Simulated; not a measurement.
# Phonons of NiH (Fm-3m) against volume

Does NiH (Fm-3m) expand much on heating, by its phonons?

Main program and level: unnamed code; DFT PBEsol, scalar-relativistic, plane waves, PAW; PAW set soft_1.

Most raw output is cut from this account.

## Step 1: The structure

It takes space group Fm-3m (No. 225, cubic). Conventional cell: a = 3.670 Å, b = 3.670 Å, c = 3.670 Å, α = 90.00°, β = 90.00°, γ = 90.00°. Ni has 6 H at 1.83 Å nearest. Nearest to H lie 6 Ni at 1.83 Å. Farther neighbours are not listed.

## Step 2: The dispersion

The cell comes from relaxations at this level that are not shown. Stability and thermal properties need the whole zone. Linear response on a 4×4×4 q mesh gives force constants as far as a supercell of that size would.

File input.yaml:

```yaml
crystal:
  lattice:
    - [0.0, 1.834965897, 1.834965897]
    - [1.834965897, 0.0, 1.834965897]
    - [1.834965897, 1.834965897, 0.0]
  atoms:
    - { symbol: Ni, position: [0.0, 0.0, 0.0] }
    - { symbol: H, position: [0.5, 0.5, 0.5] }
kpoints:
  mp_grid: { grid: [20, 20, 20] }
hamiltonian:
  xc: pbesol
  pseudopotentials: { kind: paw, paw: { folder: soft_1 }, xc_functional: pbe }
scf:
  occupations: { method: methfessel_paxton, width: 0.2 }
output:
  eigenvalues: true
phonons:
  method: dfpt
  qmesh: [4, 4, 4]
  temperatures: { t_max: 1000, t_step: 50 }
  qpath:
    path:
      - [[0.0, 0.0, 0.0], [0.5, 0.0, 0.5], [0.625, 0.25, 0.625]]
      - [[0.375, 0.375, 0.75], [0.0, 0.0, 0.0], [0.5, 0.5, 0.5], [0.5, 0.25, 0.75], [0.5, 0.0, 0.5]]
    npoints: 10
```

Run with:

```
dft run input.yaml --threads 4 --pin off --max-ram 10240MiB --backend cpu --events-out ev --progress --plain --runs-dir out
```

The job ended after 5.1 min (4 threads of Arm Neoverse V1, shared host; peak memory 3.8 GiB; 19 min of CPU time).

This run has no spin polarisation, although Ni can carry a moment.

This step gave:

| Item | Value |
| --- | --- |
| volume per atom | 6.179 Å³ |
| gap on the k-mesh | 0 eV |
| sum-rule residual before enforcement | 9.98e-5 eV/Å² |
| lowest frequency on the path | 0 cm⁻¹ |
| point group | m-3m |
| highest frequency on the path or at a solved wavevector | 975.1 cm⁻¹ |
| mean frequency | 462.2 cm⁻¹ |
| Debye temperature (second moment) | 1006 K |
| logarithmic mean frequency | 363.4 cm⁻¹ |
| highest optical mode at the zone centre (no LO-TO term) | 593.7 cm⁻¹ |
| lowest optical zone-centre mode | 593.7 cm⁻¹ |
| lowest mode on the q mesh (acoustic modes at Γ apart) | 106.6 cm⁻¹ |
| zero-point energy per atom | 85.96 meV |
| heat capacity at 300 K | 16.50 J/(mol atoms K) |
| vibrational entropy at 300 K | 16.49 J/(mol atoms K) |
| edges of the widest gap between branches, on path and mesh | 291, 593.7 cm⁻¹ |

Frequencies (cm⁻¹) solved at each irreducible wavevector; negative means imaginary. Frequencies by wavevector, by row:

| q in reciprocal lattice units | star | mode 1 | mode 2 | mode 3 | mode 4 | mode 5 | mode 6 |
| --- | --- | --- | --- | --- | --- | --- | --- |
| 0 0 0 | 1 | 0 | 0 | 0 | 593.7 | 593.7 | 593.7 |
| 0 0 0.25 | 8 | 106.6 | 106.6 | 206.3 | 657.9 | 657.9 | 795.4 |
| 0 0 -0.5 | 4 | 148.4 | 148.4 | 291 | 729.3 | 729.3 | 975.1 |
| 0 0.25 0.25 | 6 | 132.5 | 132.5 | 205.8 | 617.2 | 617.2 | 800.1 |
| 0 0.25 -0.5 | 24 | 168.3 | 189.6 | 257.1 | 676.4 | 722 | 838.7 |
| 0 0.25 -0.25 | 12 | 144.4 | 177.3 | 251.6 | 679 | 709.3 | 884.6 |
| 0 -0.5 -0.5 | 3 | 189.2 | 189.2 | 252.5 | 645.9 | 645.9 | 786.7 |
| 0.25 -0.5 -0.25 | 6 | 211.9 | 222.1 | 222.1 | 736.2 | 736.2 | 783.9 |

Symmetry leaves 8 wavevectors to solve. The lowest mode among them, the acoustic zeros apart, lies at q = (0, 0, 0.25) and is real, 107 cm⁻¹.

## Step 3: Relaxing at another volume, volume ratio 0.97

The volume is scaled by 0.97 and held; symmetry leaves nothing to relax, so this is a single point. The modes can then be followed against volume.

input.yaml, the sections that differ from step 2:

```yaml
crystal:
  lattice:
    - [0.0, 1.8164296207, 1.8164296207]
    - [1.8164296207, 0.0, 1.8164296207]
    - [1.8164296207, 1.8164296207, 0.0]
  atoms:
    - { symbol: Ni, position: [0.0, 0.0, 0.0] }
    - { symbol: H, position: [0.5, 0.5, 0.5] }
output:
  forces: true
  stress: true
  eigenvalues: true
  write_density: true
  write_potential: true
  elf: true
  volumetric_format: npy
# kpoints, hamiltonian, scf: as in step 2
# phonons: removed
```

Wall time 1.2 s (4 threads); peak memory 0.32 GiB; 4 s of CPU time.

This step gave:

```yaml
pressure: 7.322 GPa
volume_per_atom: 5.993 Å³
```

Electrostatic potential energy in the ac plane of the conventional cell at fractional y = 0.000, with atoms of Ni and H within 0.2 Å of it. With pseudopotentials it is smooth inside the atoms' cores, unlike the true potential.

Ten even steps from '0' (-15 eV) to '9' (31 eV), each cell a mean:
```
86236520365237
42246654666323
22466666666632
55666433456665
66664222235666
24652267524663
02652489723640
03652378623652
46663234224665
66666322246666
34566655566643
22356666666422
75246632465226
97236400265248
```
Columns run along a (3.6 Å; values clipped at the 3rd and 97th percentile), rows up along c (3.6 Å), edges of the conventional cell, whose origin can differ from the input's. Atoms in or near the plane, at fractional coordinates: Ni at (0.00, 0.00), Ni at (0.50, 0.50), H at (0.50, 0.00), H at (0.00, 0.50).

ELF in the ac plane of the conventional cell at fractional y = 0.000, with atoms of Ni and H within 0.2 Å of it. It is the smooth field of the valence electrons, not physical close to the nuclei.

Values, 14 rows by 14 columns, each cell a mean:
```
0.87 0.68 0.31 0.18 0.27 0.61 0.85 0.90 0.79 0.46 0.21 0.21 0.46 0.78
0.52 0.39 0.22 0.18 0.26 0.46 0.61 0.65 0.56 0.36 0.21 0.18 0.29 0.46
0.22 0.19 0.17 0.19 0.24 0.26 0.27 0.27 0.26 0.24 0.21 0.18 0.18 0.21
0.21 0.21 0.22 0.22 0.19 0.18 0.18 0.19 0.19 0.18 0.20 0.21 0.21 0.21
0.49 0.44 0.33 0.22 0.17 0.22 0.31 0.37 0.30 0.20 0.18 0.24 0.36 0.46
0.85 0.74 0.44 0.21 0.19 0.39 0.68 0.78 0.61 0.30 0.19 0.26 0.56 0.79
0.95 0.85 0.49 0.21 0.22 0.52 0.87 0.95 0.78 0.37 0.19 0.27 0.65 0.90
0.90 0.79 0.46 0.21 0.21 0.46 0.78 0.87 0.68 0.31 0.18 0.27 0.61 0.85
0.65 0.56 0.36 0.21 0.18 0.29 0.46 0.52 0.39 0.22 0.18 0.26 0.46 0.61
0.27 0.26 0.24 0.21 0.18 0.18 0.21 0.22 0.19 0.17 0.19 0.24 0.26 0.27
0.19 0.19 0.18 0.20 0.21 0.21 0.21 0.21 0.21 0.22 0.22 0.19 0.18 0.18
0.37 0.30 0.20 0.18 0.24 0.36 0.46 0.49 0.44 0.33 0.22 0.17 0.22 0.31
0.78 0.61 0.30 0.19 0.26 0.56 0.79 0.85 0.74 0.44 0.21 0.19 0.39 0.68
0.95 0.78 0.37 0.19 0.27 0.65 0.90 0.95 0.85 0.49 0.21 0.22 0.52 0.87
```
Columns run along a (3.6 Å), rows up along c (3.6 Å), edges of the conventional cell, whose origin can differ from the input's. Atoms in or near the plane, at fractional coordinates: Ni at (0.00, 0.00), Ni at (0.50, 0.50), H at (0.50, 0.00), H at (0.00, 0.50).

Valence density in the ac plane of the conventional cell at fractional y = 0.000, with atoms of Ni and H within 0.2 Å of it. It is the smooth field of the valence electrons, not physical close to the nuclei.

Ten steps, logarithmic in the rise over the least value, from '0' (0 e/Å³) to '9' (54 e/Å³), each cell a mean:
```
97410011100258
65200000000135
22000000000012
00000011100000
00000244310000
11002578731001
21002699841001
11002589741001
00001356520000
00000122200000
11000000000001
43100000000024
87310011100257
98410012100269
```
Columns run along a (3.6 Å), rows up along c (3.6 Å), edges of the conventional cell, whose origin can differ from the input's. Atoms in or near the plane, at fractional coordinates: Ni at (0.00, 0.00), Ni at (0.50, 0.50), H at (0.50, 0.00), H at (0.00, 0.50).

## Step 4: Phonons at the other volume, volume ratio 0.97

The phonons are repeated at this volume on the same k and q meshes.

input.yaml, the sections that differ from step 3:

```yaml
output:
  eigenvalues: true
phonons:
  method: dfpt
  qmesh: [4, 4, 4]
  temperatures: { t_max: 1000, t_step: 50 }
  qpath:
    path:
      - [[0.0, 0.0, 0.0], [0.5, 0.0, 0.5], [0.625, 0.25, 0.625]]
      - [[0.375, 0.375, 0.75], [0.0, 0.0, 0.0], [0.5, 0.5, 0.5], [0.5, 0.25, 0.75], [0.5, 0.0, 0.5]]
    npoints: 10
# crystal, kpoints, hamiltonian, scf: as in step 3
```

It took 4.9 min on 4 threads; peak memory 3.8 GiB; 19 min of CPU time.

Numbers from this step:

```
sum-rule residual before enforcement                       : 1.96e-5 eV/Å²
highest frequency on the path or at a solved wavevector    : 1028 cm⁻¹
mean frequency                                             : 496.1 cm⁻¹
Debye temperature (second moment)                          : 1080 K
logarithmic mean frequency                                 : 389 cm⁻¹
highest optical mode at the zone centre (no LO-TO term)    : 656.4 cm⁻¹
lowest optical zone-centre mode                            : 656.4 cm⁻¹
lowest mode on the q mesh (acoustic modes at Γ apart)      : 113.6 cm⁻¹
zero-point energy per atom                                 : 92.26 meV
heat capacity at 300 K                                     : 15.78 J/(mol atoms K)
vibrational entropy at 300 K                               : 15.43 J/(mol atoms K)
edges of the widest gap between branches, on path and mesh : 309.7, 656.4 cm⁻¹
```

Frequencies (cm⁻¹) solved at each irreducible wavevector; negative means imaginary. Frequencies by wavevector, by row:

| q in reciprocal lattice units | star | mode 1 | mode 2 | mode 3 | mode 4 | mode 5 | mode 6 |
| --- | --- | --- | --- | --- | --- | --- | --- |
| 0 0 0 | 1 | 0 | 0 | 0 | 656.4 | 656.4 | 656.4 |
| 0 0 0.25 | 8 | 113.6 | 113.6 | 220.3 | 716.6 | 716.6 | 851.3 |
| 0 0 -0.5 | 4 | 158.3 | 158.3 | 309.7 | 784.3 | 784.3 | 1028 |
| 0 0.25 0.25 | 6 | 139.6 | 139.6 | 219.6 | 677.7 | 677.7 | 853.9 |
| 0 0.25 -0.5 | 24 | 179.2 | 202.1 | 273.1 | 733 | 777.1 | 891.8 |
| 0 0.25 -0.25 | 12 | 155.1 | 188.9 | 267.7 | 735.9 | 764.7 | 938.2 |
| 0 -0.5 -0.5 | 3 | 199.4 | 199.4 | 267.2 | 703.8 | 703.8 | 839.8 |
| 0.25 -0.5 -0.25 | 6 | 224.8 | 235.8 | 235.8 | 790.5 | 790.5 | 838 |

The highest optical mode at the zone centre (no LO-TO term) is 656.4 cm⁻¹, +62.6 cm⁻¹ against the base run.

## Step 5: Relaxing at another volume, volume ratio 1.03

The volume is scaled by 1.03 and held; symmetry leaves nothing to relax, so this is a single point. The modes can then be followed against volume.

input.yaml, the sections that differ from step 4:

```yaml
crystal:
  lattice:
    - [0.0, 1.8531350579, 1.8531350579]
    - [1.8531350579, 0.0, 1.8531350579]
    - [1.8531350579, 1.8531350579, 0.0]
  atoms:
    - { symbol: Ni, position: [0.0, 0.0, 0.0] }
    - { symbol: H, position: [0.5, 0.5, 0.5] }
output:
  forces: true
  stress: true
  eigenvalues: true
# kpoints, hamiltonian, scf: as in step 4
# phonons: removed
```

Wall time 1 s (4 threads); peak memory 0.32 GiB; 3.3 s of CPU time.

This step gave:

| Quantity | Value |
| --- | --- |
| pressure | -6.210 GPa |
| volume per atom | 6.364 Å³ |

The run ends at a pressure of -6.21 GPa.

## Step 6: Phonons at the other volume, volume ratio 1.03

Edit input.yaml of step 5 so:

```diff
@@ -16,4 +16,11 @@
 output:
-  forces: true
-  stress: true
   eigenvalues: true
+phonons:
+  method: dfpt
+  qmesh: [4, 4, 4]
+  temperatures: { t_max: 1000, t_step: 50 }
+  qpath:
+    path:
+      - [[0.0, 0.0, 0.0], [0.5, 0.0, 0.5], [0.625, 0.25, 0.625]]
+      - [[0.375, 0.375, 0.75], [0.0, 0.0, 0.0], [0.5, 0.5, 0.5], [0.5, 0.25, 0.75], [0.5, 0.0, 0.5]]
+    npoints: 10
```

Elapsed: 5.2 min, on 4 threads; peak memory 3.9 GiB.

Numbers from this step:

| Property | Result |
| --- | --- |
| sum-rule residual before enforcement | 6.69e-5 eV/Å² |
| highest frequency on the path or at a solved wavevector | 924.5 cm⁻¹ |
| mean frequency | 429.1 cm⁻¹ |
| Debye temperature (second moment) | 934 K |
| logarithmic mean frequency | 338.3 cm⁻¹ |
| highest optical mode at the zone centre (no LO-TO term) | 531.0 cm⁻¹ |
| lowest optical zone-centre mode | 531.0 cm⁻¹ |
| lowest mode on the q mesh (acoustic modes at Γ apart) | 99.83 cm⁻¹ |
| zero-point energy per atom | 79.81 meV |
| heat capacity at 300 K | 17.24 J/(mol atoms K) |
| vibrational entropy at 300 K | 17.68 J/(mol atoms K) |
| edges of the widest gap between branches, on path and mesh | 273.3, 530.9 cm⁻¹ |

Frequencies (cm⁻¹) solved at each irreducible wavevector; negative means imaginary. Frequencies by wavevector, by row:

| q in reciprocal lattice units | star | mode 1 | mode 2 | mode 3 | mode 4 | mode 5 | mode 6 |
| --- | --- | --- | --- | --- | --- | --- | --- |
| 0 0 0 | 1 | 0 | 0 | 0 | 531 | 531 | 531 |
| 0 0 0.25 | 8 | 99.8 | 99.8 | 192.9 | 599.9 | 599.9 | 741.2 |
| 0 0 -0.5 | 4 | 138.8 | 138.8 | 273.3 | 675.6 | 675.6 | 924.5 |
| 0 0.25 0.25 | 6 | 125.2 | 125.2 | 192.5 | 557.3 | 557.3 | 748 |
| 0 0.25 -0.5 | 24 | 157 | 177.2 | 241.5 | 621 | 668.4 | 787.6 |
| 0 0.25 -0.25 | 12 | 133.7 | 165.4 | 236.4 | 623.5 | 655.1 | 833 |
| 0 -0.5 -0.5 | 3 | 178.5 | 178.5 | 238 | 589.3 | 589.3 | 735.7 |
| 0.25 -0.5 -0.25 | 6 | 199.8 | 208.3 | 208.3 | 683.9 | 683.9 | 731.4 |

The highest optical mode at the zone centre (no LO-TO term) is 531.0 cm⁻¹, -62.8 cm⁻¹ against the base run.

## Step 7: Grüneisen parameters

The Grüneisen parameter of a mode is minus the logarithmic change of its frequency with volume, −d ln ω / d ln V; weighted by heat capacity it gives the expansion.

This step gave:

- bulk modulus: 225.5 GPa

The phonon branches at the labelled points (cm⁻¹):

| point | branch 1 | branch 2 | branch 3 | branch 4 | branch 5 | branch 6 |
| --- | --- | --- | --- | --- | --- | --- |
| Γ | 0 | 0 | 0 | 594 | 594 | 594 |
| halfway | 132 | 132 | 206 | 617 | 617 | 800 |
| X | 189 | 189 | 252 | 646 | 646 | 787 |
| halfway | 187 | 202 | 248 | 658 | 692 | 777 |
| U | 180 | 230 | 235 | 684 | 752 | 788 |
| jump to K | 180 | 230 | 235 | 684 | 752 | 788 |
| halfway | 119 | 140 | 225 | 643 | 688 | 838 |
| Γ | 0 | 0 | 0 | 594 | 594 | 594 |
| halfway | 107 | 107 | 206 | 658 | 658 | 795 |
| L | 148 | 148 | 291 | 729 | 729 | 975 |
| halfway | 166 | 187 | 267 | 708 | 723 | 886 |
| W | 212 | 222 | 222 | 736 | 736 | 784 |
| halfway | 198 | 201 | 245 | 679 | 716 | 771 |
| X | 189 | 189 | 252 | 646 | 646 | 787 |

The same for volume x 0.97:

| point | branch 1 | branch 2 | branch 3 | branch 4 | branch 5 | branch 6 |
| --- | --- | --- | --- | --- | --- | --- |
| Γ | 0 | 0 | 0 | 656 | 656 | 656 |
| X | 199 | 199 | 267 | 704 | 704 | 840 |
| U | 191 | 244 | 249 | 740 | 806 | 842 |
| K | 191 | 244 | 249 | 740 | 806 | 842 |
| Γ | 0 | 0 | 0 | 656 | 656 | 656 |
| L | 158 | 158 | 310 | 784 | 784 | 1028 |
| W | 225 | 236 | 236 | 790 | 790 | 838 |
| X | 199 | 199 | 267 | 704 | 704 | 840 |

The same for volume x 1.03:

| point | branch 1 | branch 2 | branch 3 | branch 4 | branch 5 | branch 6 |
| --- | --- | --- | --- | --- | --- | --- |
| Γ | 0 | 0 | 0 | 531 | 531 | 531 |
| X | 178 | 178 | 238 | 589 | 589 | 736 |
| U | 168 | 216 | 220 | 629 | 700 | 736 |
| K | 168 | 216 | 220 | 629 | 700 | 736 |
| Γ | 0 | 0 | 0 | 531 | 531 | 531 |
| L | 139 | 139 | 273 | 676 | 676 | 924 |
| W | 200 | 208 | 208 | 684 | 684 | 731 |
| X | 178 | 178 | 238 | 589 | 589 | 736 |

Mode Grueneisen parameter -dln(w)/dln(V), modes matched by rank; at Γ the acoustic branches take the value of a neighbouring point of the path. The mode Grüneisen parameters at the labelled points ():

| point | branch 1 | branch 2 | branch 3 | branch 4 | branch 5 | branch 6 |
| --- | --- | --- | --- | --- | --- | --- |
| Γ | 1.37 | 1.37 | 2.25 | 3.54 | 3.54 | 3.54 |
| halfway | 1.81 | 1.81 | 2.19 | 3.26 | 3.26 | 2.20 |
| X | 1.84 | 1.84 | 1.93 | 2.96 | 2.96 | 2.21 |
| halfway | 1.95 | 1.91 | 1.96 | 2.87 | 2.68 | 2.24 |
| U | 2.19 | 1.99 | 2.05 | 2.70 | 2.34 | 2.25 |
| jump to K | 2.19 | 1.99 | 2.05 | 2.70 | 2.34 | 2.25 |
| halfway | 2.48 | 2.08 | 2.15 | 3.06 | 2.72 | 2.14 |
| Γ | 2.42 | 1.40 | 2.01 | 3.54 | 3.54 | 3.54 |
| halfway | 2.16 | 2.16 | 2.21 | 2.96 | 2.96 | 2.31 |
| L | 2.19 | 2.19 | 2.08 | 2.49 | 2.49 | 1.76 |
| halfway | 2.27 | 2.29 | 2.04 | 2.58 | 2.50 | 1.95 |
| W | 1.96 | 2.07 | 2.07 | 2.41 | 2.41 | 2.27 |
| halfway | 1.97 | 1.97 | 1.99 | 2.74 | 2.55 | 2.26 |
| X | 1.84 | 1.84 | 1.93 | 2.96 | 2.96 | 2.21 |

(dS/dlnV)/C_V. Table of thermodynamic Grueneisen parameter by temperature:

| temperature (K) | thermodynamic Grueneisen parameter |
| --- | --- |
| 50 | 2.14 |
| 100 | 2.14 |
| 150 | 2.17 |
| 200 | 2.21 |
| 250 | 2.25 |
| 300 | 2.27 |
| 350 | 2.29 |
| 400 | 2.29 |
| 450 | 2.30 |
| 500 | 2.31 |
| 550 | 2.31 |
| 600 | 2.31 |
| 650 | 2.32 |
| 700 | 2.32 |
| 750 | 2.32 |
| 800 | 2.32 |
| 850 | 2.32 |
| 900 | 2.32 |
| 950 | 2.32 |
| 1000 | 2.32 |

Gamma C_V/(B V) at the static volume. Table of volume expansion by temperature:

| temperature (K) | volume expansion (1e-6/K) |
| --- | --- |
| 50 | 5.66 |
| 100 | 18.1 |
| 150 | 26.1 |
| 200 | 33 |
| 250 | 39.3 |
| 300 | 44.6 |
| 350 | 49.0 |
| 400 | 52.4 |
| 450 | 55.1 |
| 500 | 57.3 |
| 550 | 59.1 |
| 600 | 60.5 |
| 650 | 61.6 |
| 700 | 62.5 |
| 750 | 63.3 |
| 800 | 64.0 |
| 850 | 64.5 |
| 900 | 65.0 |
| 950 | 65.4 |
| 1000 | 65.8 |

## Step 8: What came out

| Property | Result |
| --- | --- |
| bulk modulus | 226 GPa |
| thermodynamic Grüneisen parameter at 300 K | 2.269 |
| volume expansion at 300 K, estimated | 44.62 × 10⁻⁶ K⁻¹ |

**Reading.** By this estimate the volume grows by 44.6 × 10⁻⁶ per kelvin at 300 K. The highest optical mode at Γ goes from 656 to 531 cm⁻¹ as the cell grows, a Grüneisen parameter of 3.53. Mode parameters on the path run from 1.4 to 3.5, with a median of 2.2. Branches are matched by rank, so values near crossings are rough. The expansion is the Grüneisen estimate at the static volume, with the static bulk modulus. With no gap, or one that is small against the smearing, the frequencies hang on the k mesh and the smearing, most of all near Kohn anomalies. The phonon runs are without spin polarisation, although the cell has an odd electron count. The PAW files were made for PBE and serve the other functionals too.

[Logs are printed without paths, hosts, clocks, repeated set-up lines and the standing remarks that a program may print on its own settings, such as how far it seeks lower states.]

[Hosts, paths, dates, database ids (printed as entryN), source tags and the programs' standing remarks are cut or masked in the printed files.]
